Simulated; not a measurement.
## InP under uniaxial strain along [110]

How do the gap, the valleys and the masses of InP change under stress along [110]? The cell was relaxed beforehand at this level; its volume lies 2.3 % over that of the starting entry.

Main program and level: unnamed code; DFT r2SCAN, spin-orbit coupling, plane waves, PAW; PAW set soft_1.

This is a report of a sequence of runs, with most program output left out.

The database entry behind the starting cell differs from later determinations by our own check (0.1 to 0.3 % short, probably kX units), so it need not match the best structure at ambient conditions.

**1. The structure**

Symmetry: F-43m, No. 216, cubic system. The conventional cell has a = 5.906 Å, b = 5.906 Å, c = 5.906 Å, α = 90.00°, β = 90.00°, γ = 90.00°. Nearest to In lie 4 P at 2.56 Å. Nearest to P lie 4 In at 2.56 Å. Farther neighbours are not listed.

**2. Tighter thresholds**

The runs that follow take small differences, which need a base closer to rest than an ordinary relaxation gives.

Input file input.yaml:

```yaml
crystal:
  lattice:
    - [0.0, 2.9529188132, 2.9529188132]
    - [2.9529188132, 0.0, 2.9529188132]
    - [2.9529188132, 2.9529188132, 0.0]
  atoms:
    - { symbol: In, position: [0.0, 0.0, 0.0] }
    - { symbol: P, position: [0.75, 0.75, 0.75] }
kpoints:
  mp_grid: { grid: [6, 6, 6] }
hamiltonian:
  xc: r2scan
  pseudopotentials: { kind: paw_fr, paw: { folder: soft_1 } }
scf:
  occupations: { method: fixed }
output:
  forces: true
  stress: true
  eigenvalues: true
magnetization:
  noncollinear: true
  spin_orbit: true
relax:
  adjacent_minimum: "off"
  f_tol: 0.001
  max_steps: 60
  cell: { stress_tol: 0.01 }
```

Launch:

```bash
dft run input.yaml --threads 4 --pin off --max-ram 9216MiB --backend cpu --events-out ev --progress --plain --runs-dir out
```

The job ended after 32 s (4 threads of Intel Xeon at 2.50GHz (Skylake/Cascade Lake), shared host; peak memory 0.63 GiB; 85 s of CPU time).

Little changed from the start: no atom moved by 0.005 Å and no cell edge by 0.1 %.

This step gave:

| Quantity | Value |
| --- | --- |
| free energy | -6361.9253 eV |
| pressure | 0.002807 GPa |
| energy per atom | -3180.9626 eV |
| volume per atom | 25.74 Å³/atom |
| VBM k | 0, 0, 0 |
| CBM k | 0, 0, 0 |
| gap on the ground-state mesh | 1.001 eV |
| direct gap on the ground-state mesh | 1.001 eV |

**3. Cell, strain +0 %**

A single point: the atoms stay put, and the electrons are solved self-consistently.

The unstrained member of the series.

input.yaml, the sections that differ from step 2:

```yaml
crystal:
  lattice:
    - [0.0, 2.9527121597, 2.9527121597]
    - [2.9527121597, 0.0, 2.9527121597]
    - [2.9527121597, 2.9527121597, 0.0]
  atoms:
    - { symbol: In, position: [0.0, 0.0, 0.0] }
    - { symbol: P, position: [0.75, 0.75, 0.75] }
scf:
  occupations: { method: gaussian, width: 0.02 }
# kpoints, hamiltonian, output, magnetization: as in step 2
# relax: removed
```

Wall time 11 s (4 threads); peak memory 0.61 GiB; 26 s of CPU time.

The pressure is 0.00 GPa.

The run ends at a pressure of 0.00 GPa.

**4. Band edges, strain +0 %**

The curvature is taken from levels at small steps around each extremum, in 13 directions and at two step lengths.

input.yaml, the sections that differ from step 3:

```yaml
scf:
  occupations: { method: gaussian, width: 0.01 }
  n_extra_bands: 16
output:
  eigenvalues: true
  eigenstates:
    kpoints:
      - [0.0, 0.0, 0.0]
      - [0.0, 0.00375951, 0.00375951]
      - [0.00375951, 0.0, 0.00375951]
      - [0.00375951, 0.00375951, 0.0]
      - [0.002658375, 0.002658375, 0.00531675]
      - [-0.002658375, 0.002658375, 0.0]
      - [0.002658375, 0.00531675, 0.002658375]
      - [-0.002658375, 0.0, 0.002658375]
      [... 151 more points cut here ...]
checkpoint:
  read: start.run
  write: ck
  compress: false
  write_wavefunctions: false
  write_every: 100000
# crystal, kpoints, hamiltonian, magnetization: as in step 3
```

Elapsed: 42 s, on 4 threads; peak memory 0.73 GiB.

Principal masses from central differences at 0.008 and 0.03 1/Å; none where several bands meet, where no mass tensor could be fitted or where the gap at the point is too small for a parabola. Band extrema:

```csv
band,point,k1,k2,k3,valleys in the zone,degeneracy,E - E_VBM (eV),direct gap there (eV),m1 (m_e),m2 (m_e),m3 (m_e),DOS mass of one valley (m_e),conductivity mass (m_e),non-parabolicity (1/eV)
conduction,Γ,0,0,0,1,2,1.001,1.001,0.0734,0.0734,0.0734,0.0734,0.0734,1.1
conduction,L,0,0,-0.5,4,2,1.766,2.721,0.145,0.145,2.07,0.352,0.21,-
valence,Γ,0,0,0,1,4,0,1.001,-,-,-,-,-,-
```

The gap is 1.001 eV.

**5. Cell, strain -0.5 %**

The strain along the axis is imposed. The two axes across it are adjusted in a few runs until their stresses vanish, with the ions relaxed where symmetry leaves them free; the last run is shown.

The cell differs from the one that the last finished run ended in (c 4.176 → 4.155 Å).

input.yaml, the sections that differ from step 4:

```yaml
crystal:
  lattice:
    - [-0.0075370217, 2.9454856207, 2.9606814424]
    - [2.9454856207, -0.0075370217, 2.9606814424]
    - [2.9379485989, 2.9379485989, 0.0]
  atoms:
    - { symbol: In, position: [0.0, 0.0, 0.0] }
    - { symbol: P, position: [0.75, 0.75, 0.75] }
scf:
  occupations: { method: gaussian, width: 0.02 }
output:
  forces: true
  stress: true
  eigenvalues: true
relax:
  adjacent_minimum: "off"
  f_tol: 0.001
  max_steps: 60
# kpoints, hamiltonian, magnetization: as in step 4
# checkpoint: removed
```

Run time: 72 s. Hardware: 4 threads; peak memory 0.73 GiB; 3.3 min of CPU time.

Hardly anything moved in the relaxation; the energy changed by under 0.2 meV an atom.

With a free strain of +0.01 % and +0.27 %, built into this cell, the stress on the free axes is gone.

**6. Band edges, strain -0.5 %**

Input file input.yaml:

```yaml
crystal:
  lattice:
    - [-0.0075370217, 2.9454856207, 2.9606814424]
    - [2.9454856207, -0.0075370217, 2.9606814424]
    - [2.9379485989, 2.9379485989, 0.0]
  atoms:
    - { symbol: In, position: [0.0004209556, 0.0004209556, -0.0004209556] }
    - { symbol: P, position: [0.7495790444, 0.7495790444, 0.7504209556] }
kpoints:
  mp_grid: { grid: [6, 6, 6] }
hamiltonian:
  xc: r2scan
  pseudopotentials: { kind: paw_fr, paw: { folder: soft_1 } }
scf:
  occupations: { method: gaussian, width: 0.01 }
  n_extra_bands: 16
output:
  eigenvalues: true
  eigenstates:
    kpoints:
      - [0.0, 0.0, 0.0]
      - [-9.596e-06, 0.003750309, 0.003740712]
      - [0.003750309, -9.596e-06, 0.003740712]
      - [0.003769657, 0.003769657, 0.0]
      - [0.002645083, 0.002645083, 0.005290166]
      - [-0.002658654, 0.002658654, 0.0]
      - [0.002658764, 0.005317419, 0.002645083]
      - [-0.002672336, -1.3681e-05, 0.002645083]
      [... 98 more points cut here ...]
magnetization:
  noncollinear: true
  spin_orbit: true
checkpoint:
  read: start.run
  write: ck
  compress: false
  write_wavefunctions: false
  write_every: 100000
```

The job ended after 45 s (4 threads; peak memory 0.74 GiB; 2.5 min of CPU time).

Principal masses from central differences at 0.008 and 0.03 1/Å; none where several bands meet, where no mass tensor could be fitted or where the gap at the point is too small for a parabola; none for the valence maximum, since another band lies close below it and the curvature changes within a few kT or between the two step lengths. Band extrema:

```csv
band,point,k1,k2,k3,valleys in the zone,degeneracy,E - E_VBM (eV),direct gap there (eV),m1 (m_e),m2 (m_e),m3 (m_e),DOS mass of one valley (m_e),conductivity mass (m_e),non-parabolicity (1/eV)
conduction,Γ,0,0,0,1,2,0.9974,0.9974,0.0732,0.0744,0.0748,0.0741,0.0741,1.1
valence,Γ,0,0,0,1,2,0,0.9974,-,-,-,-,-,-
```

The gap is 0.997 eV, -3 meV against the first member of the series.

**7. Cell, strain +0.5 %**

The cell differs from the one that the last finished run ended in (c 4.155 → 4.197 Å, α 60.2 → 59.8°, β 60.2 → 59.8°; other edges change by under 0.2 %).

input.yaml, the sections that differ from step 6:

```yaml
crystal:
  lattice:
    - [0.0075370217, 2.9599386988, 2.9447428771]
    - [2.9599386988, 0.0075370217, 2.9447428771]
    - [2.9674757205, 2.9674757205, 0.0]
  atoms:
    - { symbol: In, position: [0.0, 0.0, 0.0] }
    - { symbol: P, position: [0.75, 0.75, 0.75] }
scf:
  occupations: { method: gaussian, width: 0.02 }
output:
  forces: true
  stress: true
  eigenvalues: true
relax:
  adjacent_minimum: "off"
  f_tol: 0.001
  max_steps: 60
# kpoints, hamiltonian, magnetization: as in step 6
# checkpoint: removed
```

It took 64 s on 4 threads; peak memory 0.73 GiB; 3.1 min of CPU time.

Hardly anything moved in the relaxation; the energy changed by under 0.2 meV an atom.

With a free strain of -0.01 % and -0.27 %, built into this cell, the stress on the free axes is gone.

**8. Band edges, strain +0.5 %**

Input file input.yaml:

```yaml
crystal:
  lattice:
    - [0.0075370217, 2.9599386988, 2.9447428771]
    - [2.9599386988, 0.0075370217, 2.9447428771]
    - [2.9674757205, 2.9674757205, 0.0]
  atoms:
    - { symbol: In, position: [-0.000417945, -0.000417945, 0.000417945] }
    - { symbol: P, position: [0.750417945, 0.750417945, 0.749582055] }
kpoints:
  mp_grid: { grid: [6, 6, 6] }
hamiltonian:
  xc: r2scan
  pseudopotentials: { kind: paw_fr, paw: { folder: soft_1 } }
scf:
  occupations: { method: gaussian, width: 0.01 }
  n_extra_bands: 16
output:
  eigenvalues: true
  eigenstates:
    kpoints:
      - [0.0, 0.0, 0.0]
      - [9.596e-06, 0.003768711, 0.003778307]
      - [0.003768711, 9.596e-06, 0.003778307]
      - [0.003749363, 0.003749363, 0.0]
      - [0.002671667, 0.002671667, 0.005343334]
      - [-0.002658095, 0.002658095, 0.0]
      - [0.002657986, 0.005316081, 0.002671667]
      - [-0.002644414, 1.3681e-05, 0.002671667]
      [... 98 more points cut here ...]
magnetization:
  noncollinear: true
  spin_orbit: true
checkpoint:
  read: start.run
  write: ck
  compress: false
  write_wavefunctions: false
  write_every: 100000
```

Elapsed: 38 s, on 4 threads; peak memory 0.74 GiB; 2.4 min of CPU time.

Principal masses from central differences at 0.008 and 0.03 1/Å; none where several bands meet, where no mass tensor could be fitted or where the gap at the point is too small for a parabola; none for the valence maximum, since another band lies close below it and the curvature changes within a few kT or between the two step lengths. Band extrema:

```csv
band,point,k1,k2,k3,valleys in the zone,degeneracy,E - E_VBM (eV),direct gap there (eV),m1 (m_e),m2 (m_e),m3 (m_e),DOS mass of one valley (m_e),conductivity mass (m_e),non-parabolicity (1/eV)
conduction,Γ,0,0,0,1,2,0.9749,0.9749,0.0719,0.0723,0.0734,0.0725,0.0725,1.1
valence,Γ,0,0,0,1,2,0,0.9749,-,-,-,-,-,-
```

The gap is 0.975 eV, -26 meV against the first member of the series.

**9. Cell, strain -1 %**

The cell differs from the one that the last finished run ended in (c 4.197 → 4.134 Å, α 59.8 → 60.3°, β 59.8 → 60.3°; other edges change by under 0.2 %).

input.yaml, the sections that differ from step 8:

```yaml
crystal:
  lattice:
    - [-0.0150740435, 2.9382590816, 2.9686507251]
    - [2.9382590816, -0.0150740435, 2.9686507251]
    - [2.9231850381, 2.9231850381, 0.0]
  atoms:
    - { symbol: In, position: [0.0, 0.0, 0.0] }
    - { symbol: P, position: [0.75, 0.75, 0.75] }
scf:
  occupations: { method: gaussian, width: 0.02 }
output:
  forces: true
  stress: true
  eigenvalues: true
relax:
  adjacent_minimum: "off"
  f_tol: 0.001
  max_steps: 60
# kpoints, hamiltonian, magnetization: as in step 8
# checkpoint: removed
```

It took 65 s on 4 threads; peak memory 0.73 GiB; 3.7 min of CPU time.

Step by step:

```csv
step,energy less that of the first step (eV),largest force component (eV/Å)
1,0.0000,0.0805
2,-0.0004,0.0063
3,-0.0004,0.0001
4,-0.0004,0.0001
```

The run keeps the 4 symmetry operations that it works with, so distortions that break them were not tested.

The relaxed structure:

```xyz
2
Lattice="-0.0151 2.9383 2.9687 2.9383 -0.0151 2.9687 2.9232 2.9232 0.0000" Properties=species:S:1:pos:R:3 pbc="T T T"
In    0.0000    0.0000    0.0050
P     4.3848    4.3848    4.4480
```

With a free strain of +0.02 % and +0.54 %, built into this cell, the stress on the free axes is gone.

**10. Band edges, strain -1 %**

Input file input.yaml:

```yaml
crystal:
  lattice:
    - [-0.0150740435, 2.9382590816, 2.9686507251]
    - [2.9382590816, -0.0150740435, 2.9686507251]
    - [2.9231850381, 2.9231850381, 0.0]
  atoms:
    - { symbol: In, position: [0.0008447654, 0.0008447654, -0.0008447654] }
    - { symbol: P, position: [0.7491552346, 0.7491552346, 0.7508447654] }
kpoints:
  mp_grid: { grid: [6, 6, 6] }
hamiltonian:
  xc: r2scan
  pseudopotentials: { kind: paw_fr, paw: { folder: soft_1 } }
scf:
  occupations: { method: gaussian, width: 0.01 }
  n_extra_bands: 16
output:
  eigenvalues: true
  eigenstates:
    kpoints:
      - [0.0, 0.0, 0.0]
      - [-1.9193e-05, 0.003741108, 0.003721915]
      - [0.003741108, -1.9193e-05, 0.003721915]
      - [0.003779803, 0.003779803, 0.0]
      - [0.002631791, 0.002631791, 0.005263582]
      - [-0.002658934, 0.002658934, 0.0]
      - [0.002659153, 0.005318087, 0.002631791]
      - [-0.002686296, -2.7362e-05, 0.002631791]
      [... 98 more points cut here ...]
magnetization:
  noncollinear: true
  spin_orbit: true
checkpoint:
  read: start.run
  write: ck
  compress: false
  write_wavefunctions: false
  write_every: 100000
```

Wall time 39 s (4 threads); peak memory 0.73 GiB; 2.4 min of CPU time.

Principal masses from central differences at 0.008 and 0.03 1/Å; none where several bands meet, where no mass tensor could be fitted or where the gap at the point is too small for a parabola; none for the valence maximum, since another band lies close below it and the curvature changes within a few kT or between the two step lengths. Band extrema:

```csv
band,point,k1,k2,k3,valleys in the zone,degeneracy,E - E_VBM (eV),direct gap there (eV),m1 (m_e),m2 (m_e),m3 (m_e),DOS mass of one valley (m_e),conductivity mass (m_e),non-parabolicity (1/eV)
conduction,Γ,0,0,0,1,2,0.9879,0.9879,0.073,0.0754,0.0761,0.0748,0.0748,1.1
valence,Γ,0,0,0,1,2,0,0.9879,-,-,-,-,-,-
```

The gap is 0.988 eV, -13 meV against the first member of the series.

**11. Cell, strain +1 %**

The cell differs from the one that the last finished run ended in (c 4.134 → 4.218 Å, α 60.3 → 59.7°, β 60.3 → 59.7°; other edges change by under 0.2 %).

input.yaml, the sections that differ from step 10:

```yaml
crystal:
  lattice:
    - [0.0150740435, 2.9671652379, 2.9367735944]
    - [2.9671652379, 0.0150740435, 2.9367735944]
    - [2.9822392813, 2.9822392813, 0.0]
  atoms:
    - { symbol: In, position: [0.0, 0.0, 0.0] }
    - { symbol: P, position: [0.75, 0.75, 0.75] }
scf:
  occupations: { method: gaussian, width: 0.02 }
output:
  forces: true
  stress: true
  eigenvalues: true
relax:
  adjacent_minimum: "off"
  f_tol: 0.001
  max_steps: 60
# kpoints, hamiltonian, magnetization: as in step 10
# checkpoint: removed
```

Elapsed: 60 s, on 4 threads; peak memory 0.74 GiB.

With a free strain of -0.02 % and -0.54 %, built into this cell, the stress on the free axes is gone.

**12. Band edges, strain +1 %**

Input file input.yaml:

```yaml
crystal:
  lattice:
    - [0.0150740435, 2.9671652379, 2.9367735944]
    - [2.9671652379, 0.0150740435, 2.9367735944]
    - [2.9822392813, 2.9822392813, -1.0e-10]
  atoms:
    - { symbol: In, position: [-0.0008327388, -0.0008327388, 0.0008327388] }
    - { symbol: P, position: [0.7508327388, 0.7508327388, 0.7491672612] }
kpoints:
  mp_grid: { grid: [6, 6, 6] }
hamiltonian:
  xc: r2scan
  pseudopotentials: { kind: paw_fr, paw: { folder: soft_1 } }
scf:
  occupations: { method: gaussian, width: 0.01 }
  n_extra_bands: 16
output:
  eigenvalues: true
  eigenstates:
    kpoints:
      - [0.0, 0.0, 0.0]
      - [1.9193e-05, 0.003777912, 0.003797105]
      - [0.003777912, 1.9193e-05, 0.003797105]
      - [0.003739216, 0.003739216, 0.0]
      - [0.002684959, 0.002684959, 0.005369917]
      - [-0.002657816, 0.002657816, 0.0]
      - [0.002657597, 0.005315412, 0.002684959]
      - [-0.002630454, 2.7362e-05, 0.002684959]
      [... 98 more points cut here ...]
magnetization:
  noncollinear: true
  spin_orbit: true
checkpoint:
  read: start.run
  write: ck
  compress: false
  write_wavefunctions: false
  write_every: 100000
```

Elapsed: 35 s, on 4 threads; peak memory 0.74 GiB.

Principal masses from central differences at 0.008 and 0.03 1/Å; none where several bands meet, where no mass tensor could be fitted or where the gap at the point is too small for a parabola; none for the valence maximum, since another band lies close below it and the curvature changes within a few kT or between the two step lengths. Band extrema:

```csv
band,point,k1,k2,k3,valleys in the zone,degeneracy,E - E_VBM (eV),direct gap there (eV),m1 (m_e),m2 (m_e),m3 (m_e),DOS mass of one valley (m_e),conductivity mass (m_e),non-parabolicity (1/eV)
conduction,Γ,0,0,0,1,2,0.9482,0.9482,0.0704,0.0712,0.0734,0.0717,0.0717,1.1
valence,Γ,0,0,0,1,2,0,0.9482,-,-,-,-,-,-
```

The gap is 0.948 eV, -53 meV against the first member of the series.

**13. Cell, strain -1.5 %**

The cell differs from the one that the last finished run ended in (c 4.218 → 4.113 Å, α 59.7 → 60.5°, β 59.7 → 60.5°; other edges change by under 0.2 %).

input.yaml, the sections that differ from step 12:

```yaml
crystal:
  lattice:
    - [-0.0226110652, 2.9310325425, 2.9766200078]
    - [2.9310325425, -0.0226110652, 2.9766200078]
    - [2.9084214773, 2.9084214773, 0.0]
  atoms:
    - { symbol: In, position: [0.0, 0.0, 0.0] }
    - { symbol: P, position: [0.75, 0.75, 0.75] }
scf:
  occupations: { method: gaussian, width: 0.02 }
output:
  forces: true
  stress: true
  eigenvalues: true
relax:
  adjacent_minimum: "off"
  f_tol: 0.001
  max_steps: 60
# kpoints, hamiltonian, magnetization: as in step 12
# checkpoint: removed
```

The job ended after 65 s (4 threads; peak memory 0.72 GiB).

With a free strain of +0.03 % and +0.81 %, built into this cell, the stress on the free axes is gone.

**14. Band edges, strain -1.5 %**

Input file input.yaml:

```yaml
crystal:
  lattice:
    - [-0.0226110652, 2.9310325425, 2.9766200078]
    - [2.9310325425, -0.0226110652, 2.9766200078]
    - [2.9084214773, 2.9084214773, 0.0]
  atoms:
    - { symbol: In, position: [0.0012712154, 0.0012712154, -0.0012712154] }
    - { symbol: P, position: [0.7487287846, 0.7487287846, 0.7512712154] }
kpoints:
  mp_grid: { grid: [6, 6, 6] }
hamiltonian:
  xc: r2scan
  pseudopotentials: { kind: paw_fr, paw: { folder: soft_1 } }
scf:
  occupations: { method: gaussian, width: 0.01 }
  n_extra_bands: 16
output:
  eigenvalues: true
  eigenstates:
    kpoints:
      - [0.0, 0.0, 0.0]
      - [-2.8789e-05, 0.003731907, 0.003703117]
      - [0.003731907, -2.8789e-05, 0.003703117]
      - [0.00378995, 0.00378995, 0.0]
      - [0.002618499, 0.002618499, 0.005236999]
      - [-0.002659214, 0.002659214, 0.0]
      - [0.002659542, 0.005318756, 0.002618499]
      - [-0.002700257, -4.1043e-05, 0.002618499]
      [... 98 more points cut here ...]
magnetization:
  noncollinear: true
  spin_orbit: true
checkpoint:
  read: start.run
  write: ck
  compress: false
  write_wavefunctions: false
  write_every: 100000
```

The job ended after 38 s (4 threads; peak memory 0.72 GiB; 2.4 min of CPU time).

Principal masses from central differences at 0.008 and 0.03 1/Å; none where several bands meet, where no mass tensor could be fitted or where the gap at the point is too small for a parabola. Band extrema:

```csv
band,point,k1,k2,k3,valleys in the zone,degeneracy,E - E_VBM (eV),direct gap there (eV),m1 (m_e),m2 (m_e),m3 (m_e),DOS mass of one valley (m_e),conductivity mass (m_e),non-parabolicity (1/eV)
conduction,Γ,0,0,0,1,2,0.9739,0.9739,0.0728,0.0764,0.0774,0.0755,0.0755,1
valence,Γ,0,0,0,1,2,0,0.9739,0.069,0.386,1.11,0.309,0.167,8.2
```

The gap is 0.974 eV, -27 meV against the first member of the series.

(Continued in part 2 of 2.)

[Launcher and loader lines and one remark on files are left out of these logs.]

[Logs are printed without paths, hosts, clocks, repeated set-up lines and the standing remarks that a program may print on its own settings, such as how far it seeks lower states.]

[Hosts, paths, dates, database ids (printed as entryN), source tags and the programs' standing remarks are cut or masked in the printed files.]
